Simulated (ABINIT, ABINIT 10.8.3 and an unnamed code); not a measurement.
## Cl (Cmce): one GW calculation in two programs

At matched settings, how closely do two programs agree for Cl (Cmce)?

Method: PBE and many-body steps on it, plane waves, in ABINIT 10.8.3 and the unnamed code.

### Step 1. Set-up

Symmetry: Cmce, No. 64, orthorhombic system. The conventional cell has a = 6.290 Å, b = 4.500 Å, c = 8.210 Å, α = 90.00°, β = 90.00°, γ = 90.00°. Cl has 1 Cl at 2.02 Å nearest.

Coordinates:

```cif
data_structure
_symmetry_space_group_name_H-M 'Cmce'
_symmetry_Int_Tables_number 64
_cell_length_a 6.2900
_cell_length_b 4.5000
_cell_length_c 8.2100
_cell_angle_alpha 90.000
_cell_angle_beta 90.000
_cell_angle_gamma 90.000
_cell_volume 232.38
loop_
_atom_site_label
_atom_site_type_symbol
_atom_site_symmetry_multiplicity
_atom_site_Wyckoff_symbol
_atom_site_fract_x
_atom_site_fract_y
_atom_site_fract_z
_atom_site_occupancy
Cl1 Cl 8 f 0.50000 0.63000 0.10000 1
```

The cell and positions come from the Crystallography Open Database and are kept as given unless a step says otherwise.

### Step 2. Empty states on the mesh, 4×4×2 mesh, 768 bands

This step: ABINIT 10.8.3; DFT, PBE, plane waves, norm-conserving pseudopotentials.

The sums over transitions need many empty states on a uniform mesh; this step solves for them.

Contents of run.abi:

```
acell 3*1.0 Angstrom
rprim 
  3.145000000000 -2.250000000000 0.000000000000
  3.145000000000 2.250000000000 0.000000000000
  0.000000000000 0.000000000000 8.210000000000
ntypat 1
znucl 17
natom 4
typat 1 1 1 1
xred 
  0.870000000000 0.130000000000 0.100000000000
  0.630000000000 0.370000000000 0.600000000000
  0.130000000000 0.870000000000 0.900000000000
  0.370000000000 0.630000000000 0.400000000000
pp_dirpath "pseudos"
pseudos "Cl.upf"
ecut 25
ngkpt 4 4 2
nshiftk 1
shiftk 0 0 0
kptopt 1
chksymbreak 0
irdden 1
istwfk *1
nband 768
prtvol 0
optdriver 6
gwr_task "HDIAGO"
paral_kgb 0
occopt 1
indata_prefix "in"
outdata_prefix "out"
tmpdata_prefix "tmp"
```

Run with:

```
> OMP_NUM_THREADS=1 mpirun -n 4 abinit run.abi > log
```

The program printed:

```text
.Version 10.8.3 of ABINIT. v10.8.2 released Aug 2026.

 Symmetries : space group Cm c a (# 64); Bravais oC (1-face-center ortho.)
[... echo of the input left out ...]
== DATASET  1 ==================================================================
-   mpi_nproc: 4, omp_nthreads: 1 (-1 if OMP is not activated)

--- !DatasetInfo
iteration_state: {dtset: 1, }
dimensions: {natom: 4, nkpt: 14, mband: 768, nsppol: 1, nspinor: 1, nspden: 1, mpw: 4726, }
cutoff_energies: {ecut:  25.0, pawecutdg:  -1.0, }
[...]
Indirect band gap semiconductor
 Fundamental gap:     2.469 (eV)
   VBM:    -0.824 (eV) at k: [ 5.0000E-01,  5.0000E-01,  0.0000E+00]
   CBM:     1.645 (eV) at k: [ 0.0000E+00,  0.0000E+00,  0.0000E+00]
 Direct gap:         2.525 (eV) at k: [ 0.0000E+00,  0.0000E+00,  0.0000E+00]

== END DATASET(S) ==============================================================
================================================================================

 -outvars: echo values of variables after computation  --------
           etotal      0.0000000000E+00
            nband         768
             nkpt          14
          spgroup          64
 [... the other variables as echoed above ...]

 Calculation completed.
```

The job ended after 7.5 min (4 MPI ranks of Arm Neoverse N1, shared host; peak memory 5.1 GiB).

This step gave:

```yaml
gap: 2.469 eV
k_of_the_valence_top: 0.5, 0.5, 0
k_of_the_conduction_bottom: 0, 0, 0
least_direct_gap: 2.525 eV
k_points_computed: 14
lowest_point_of_the_top_converged_band_above_the_valence_top: 193.1638 eV
```

On this mesh the gap is 2.469 eV.

The density comes from a self-consistent run that is not shown.

### Step 3. Screening, 4×4×2 mesh, 318 bands, screening to 176.9 eV

The RPA dielectric matrix is built and inverted for each q.

This step: RPA screening on PBE, plane waves, norm-conserving pseudopotentials.

Changes to run.abi since step 2:

```diff
@@ -22,10 +22,11 @@
 chksymbreak 0
-irdden 1
 istwfk *1
-nband 768
-prtvol 0
-optdriver 6
-gwr_task "HDIAGO"
-paral_kgb 0
 occopt 1
+irdwfk 1
+optdriver 3
+nband 318
+ecuteps 6.5
+inclvkb 2
+awtr 1
+symchi 1
 indata_prefix "in"
```

The program printed:

```text
.Version 10.8.3 of ABINIT. v10.8.2 released Aug 2026.

 Symmetries : space group Cm c a (# 64); Bravais oC (1-face-center ortho.)
[... echo of the input left out ...]
== DATASET  1 ==================================================================
-   mpi_nproc: 4, omp_nthreads: 1 (-1 if OMP is not activated)

--- !DatasetInfo
iteration_state: {dtset: 1, }
dimensions: {natom: 4, nkpt: 14, mband: 318, nsppol: 1, nspinor: 1, nspden: 1, mpw: 4726, }
cutoff_energies: {ecut:  25.0, pawecutdg:  -1.0, }
electrons: {nelect:   2.80000000E+01, charge:   0.00000000E+00, occopt:   1.00000000E+00, tsmear:   1.00000000E-02, }

 SCREENING: Calculation of the susceptibility and dielectric matrices

 Based on a program developped by R.W. Godby, V. Olevano, G. Onida, and L. Reining.
 Incorporated in ABINIT by V. Olevano, G.-M. Rignanese, and M. Torrent.
.Using double precision arithmetic ; gwpc =  8

[... cell and pseudopotentials left out ...]
--------------------------------------------------------------------------------

 ==== K-mesh for the wavefunctions ====
 Number of points in the irreducible wedge :    14
[... list of points left out ...]
 Together with  8 symmetry operations and time-reversal symmetry
 yields    32 points in the full Brillouin Zone.

 ==== Q-mesh for the screening function ====
 Number of points in the irreducible wedge :    14
[... list of points left out ...]
 Together with  8 symmetry operations and time-reversal symmetry
 yields    32 points in the full Brillouin Zone.

 setmesh: FFT mesh size selected  =    30x   30x   60
          total number of points  =        54000

 vcoul_init : cutoff-mode = AUXILIARY_FUNCTION
 q-points for optical limit:   1
     1)      0.000010    0.000020    0.000030

- screening: taking advantage of time-reversal symmetry
- Maximum band index for partially occupied states nbvw = 14
- Remaining bands to be divided among processors   nbcw = 304
- Number of bands treated by each node ~76

 Number of electrons calculated from density =   28.0000; Expected =   28.0000
 average of density, n =  0.035710
 r_s =    1.8838
 omega_plasma =   18.2284 [eV]

 calculating chi0 at frequencies [eV] :
  1    0.000000E+00    0.000000E+00
  2    0.000000E+00    1.822838E+01

--------------------------------------------------------------------------------
  q-point number  1        q = ( 0.000000, 0.000000, 0.000000) [r.l.u.]
--------------------------------------------------------------------------------
[... chi0 elements left out ...]
 For q-point:  0.000010 0.000020 0.000030
  dielectric constant =   2.8107
  dielectric constant without local fields =   3.4622

  Average fulfillment of the sum rule on Im[epsilon] for q-point    1 :     83.09  [%]
[... wings left out ...]
  q-point number  2        q = ( 0.250000, 0.000000, 0.000000) [r.l.u.]
--------------------------------------------------------------------------------
[... chi0 elements left out ...]
  Average fulfillment of the sum rule on Im[epsilon] for q-point    2 :     84.55  [%]

 [... 12 further q-points ...]
```

The job ended after 16 min (4 MPI ranks; peak memory 4.9 GiB).

Numbers from this step:

```yaml
eps_infinity_with_local_fields_on_this_mesh_along_the_program_s_q_direction: 2.811
the_same_without_local_fields: 3.462
plasma_frequency: 18.23 eV
plane_waves_in_the_screening_matrix: 611
```

Local fields lower ε∞ by 19 %. On a Γ-centred mesh this coarse the value itself is usually too large, while a short band sum pulls it down.

### Step 4. ABINIT, norm-conserving, Godby-Needs plasmon pole

The self-energy is evaluated for the states that the input lists, and the levels follow from it, in one-shot runs by the linearised quasiparticle equation.

This step: G0W0 on PBE, plane waves, norm-conserving pseudopotentials.

Changes to run.abi since step 3:

```diff
@@ -25,8 +25,17 @@
 irdwfk 1
-optdriver 3
+optdriver 4
 nband 318
+gwcalctyp 0
+ecutsigx 25
+symsigma 1
+nkptgw 2
+kptgw 
+  0.5000000000 0.5000000000 0.0000000000
+  0.0000000000 0.0000000000 0.0000000000
+bdgw 
+  13 16
+  13 16
 ecuteps 6.5
-inclvkb 2
-awtr 1
-symchi 1
+irdscr 1
+ppmodel 1
 indata_prefix "in"
```

The program printed:

```text
.Version 10.8.3 of ABINIT. v10.8.2 released Aug 2026.

 Symmetries : space group Cm c a (# 64); Bravais oC (1-face-center ortho.)
[... echo of the input left out ...]
== DATASET  1 ==================================================================
-   mpi_nproc: 4, omp_nthreads: 1 (-1 if OMP is not activated)

--- !DatasetInfo
iteration_state: {dtset: 1, }
dimensions: {natom: 4, nkpt: 14, mband: 318, nsppol: 1, nspinor: 1, nspden: 1, mpw: 4726, }
cutoff_energies: {ecut:  25.0, pawecutdg:  -1.0, }
electrons: {nelect:   2.80000000E+01, charge:   0.00000000E+00, occopt:   1.00000000E+00, tsmear:   1.00000000E-02, }

 SIGMA: Calculation of the GW corrections

 Based on a program developped by R.W. Godby, V. Olevano, G. Onida, and L. Reining.
 Incorporated in ABINIT by V. Olevano, G.-M. Rignanese, and M. Torrent.
.Using double precision arithmetic ; gwpc =  8

[... cell and pseudopotentials left out ...]
--------------------------------------------------------------------------------

 ==== K-mesh for the wavefunctions ====
 Number of points in the irreducible wedge :    14
[... list of points left out ...]
 Together with  8 symmetry operations and time-reversal symmetry
 yields    32 points in the full Brillouin Zone.

 ==== Q-mesh for screening function ====
 Number of points in the irreducible wedge :    14
[... list of points left out ...]
 Together with  8 symmetry operations and time-reversal symmetry
 yields    32 points in the full Brillouin Zone.

 vcoul_init : cutoff-mode = AUXILIARY_FUNCTION
 q-points for optical limit:   1
     1)      0.000010    0.000020    0.000030
 setmesh: FFT mesh size selected  =    36x   36x   72
          total number of points  =        93312

 Number of electrons calculated from density =   28.0000; Expected =   28.0000
 average of density, n =  0.035710
 r_s =    1.8838
 omega_plasma =   18.2284 [eV]

 === KS Band Gaps ===
  >>>> For spin  1
   Minimum direct gap =   2.5251 [eV], located at k-point      :   0.0000  0.0000  0.0000
   Fundamental gap    =   2.4691 [eV], Top of valence bands at :   0.5000  0.5000  0.0000
                                       Bottom of conduction at :   0.0000  0.0000  0.0000
 SIGMA fundamental parameters:
 PLASMON POLE MODEL  1
 number of plane-waves for SigmaX                 4675
 number of plane-waves for SigmaC and W            611
 number of plane-waves for wavefunctions          4675
 number of bands                                   318
 number of independent spin polarizations            1
 number of spinorial components                      1
 number of k-points in IBZ                          14
 number of q-points in IBZ                          14
 number of symmetry operations                       8
 number of k-points in BZ                           32
 number of q-points in BZ                           32
 number of frequencies for dSigma/dE                 9
 frequency step for dSigma/dE [eV]                0.25
 number of omega for Sigma on real axis              0
 max omega for Sigma on real axis  [eV]           0.00
 zcut for avoiding poles [eV]                     0.10

 EPSILON^-1 parameters (SCR file):
 dimension of the eps^-1 matrix on file            611
 dimension of the eps^-1 matrix used               611
 number of plane-waves for wavefunctions          4675
 number of bands                                   318
 number of q-points in IBZ                          14
 number of frequencies                               2
 number of real frequencies                          1
 number of imag frequencies                          1

 matrix elements of self-energy operator (all in [eV])

 Perturbative Calculation

--- !SelfEnergy_ee
iteration_state: {dtset: 1, }
kpoint     : [   0.500,    0.500,    0.000, ]
spin       : 1
KS_gap     :    2.546
QP_gap     :    5.755
Delta_QP_KS:    3.209
data: !SigmaeeData |
     Band     E0 <VxcDFT>   SigX SigC(E0)      Z dSigC/dE  Sig(E)    E-E0       E
       13  -1.186 -14.321 -18.741   2.245   0.785  -0.274 -16.028  -1.707  -2.893
       14  -0.824 -14.674 -19.122   2.207   0.789  -0.268 -16.442  -1.768  -2.592
       15   1.722 -14.106  -8.998  -3.282   0.789  -0.267 -12.665   1.441   3.163
       16   1.912 -14.243  -9.064  -3.302   0.787  -0.270 -12.766   1.477   3.390

--- !SelfEnergy_ee
iteration_state: {dtset: 1, }
kpoint     : [   0.000,    0.000,    0.000, ]
spin       : 1
KS_gap     :    2.525
QP_gap     :    5.671
Delta_QP_KS:    3.146
data: !SigmaeeData |
     Band     E0 <VxcDFT>   SigX SigC(E0)      Z dSigC/dE  Sig(E)    E-E0       E
       13  -0.970 -14.511 -19.022   2.242   0.789  -0.268 -16.300  -1.789  -2.759
       14  -0.880 -14.708 -19.184   2.239   0.788  -0.269 -16.471  -1.763  -2.643
       15   1.645 -13.980  -8.981  -3.250   0.791  -0.264 -12.596   1.383   3.029
       16   2.208 -14.626  -9.222  -3.447   0.783  -0.277 -13.093   1.533   3.740

== END DATASET(S) ==============================================================
================================================================================

 -outvars: echo values of variables after computation  --------
           etotal      0.0000000000E+00
            nband         318
             nkpt          14
          spgroup          64
 [... the other variables as echoed above ...]

 Calculation completed.
```

The job ended after 4.6 min (4 MPI ranks; peak memory 5.5 GiB).

This step gave:

```yaml
g0w0_gap_on_the_points_computed: 5.621 eV
starting_gap_on_the_mesh: 2.469 eV
k_of_the_valence_top: 0.5, 0.5, 0
k_of_the_conduction_bottom: 0, 0, 0
z_at_the_valence_top: 0.789
z_at_the_conduction_bottom: 0.791
least_direct_g0w0_gap_on_the_computed_points: 5.672 eV
```

The gap on the mesh goes from 2.47 eV to 5.62 eV, a correction of +3.15 eV.

[end of part 1 of 2]

[Paths, hosts, dates, memory and timing lines, banners, echoed tables and standing remarks are left out of the program output.]

[Logs are printed without paths, hosts, clocks, repeated set-up lines and the standing remarks that a program may print on its own settings, such as how far it seeks lower states.]

[Runs of the session that timed out or met a known fault of the program may be left out.]

[Hosts, paths, dates, database ids (printed as entryN), source tags and the programs' standing remarks are cut or masked in the printed files.]

[G0W0 gaps are taken among the corrected bands and points alone; a level outside them can change the order at an edge.]

[Where the unnamed code stands beside ABINIT at settings called matched, ABINIT's density can come from a denser mesh and the files from another edition; pairs whose starting gaps differed by over 0.03 eV were left out, so agreement reads better than it is.]
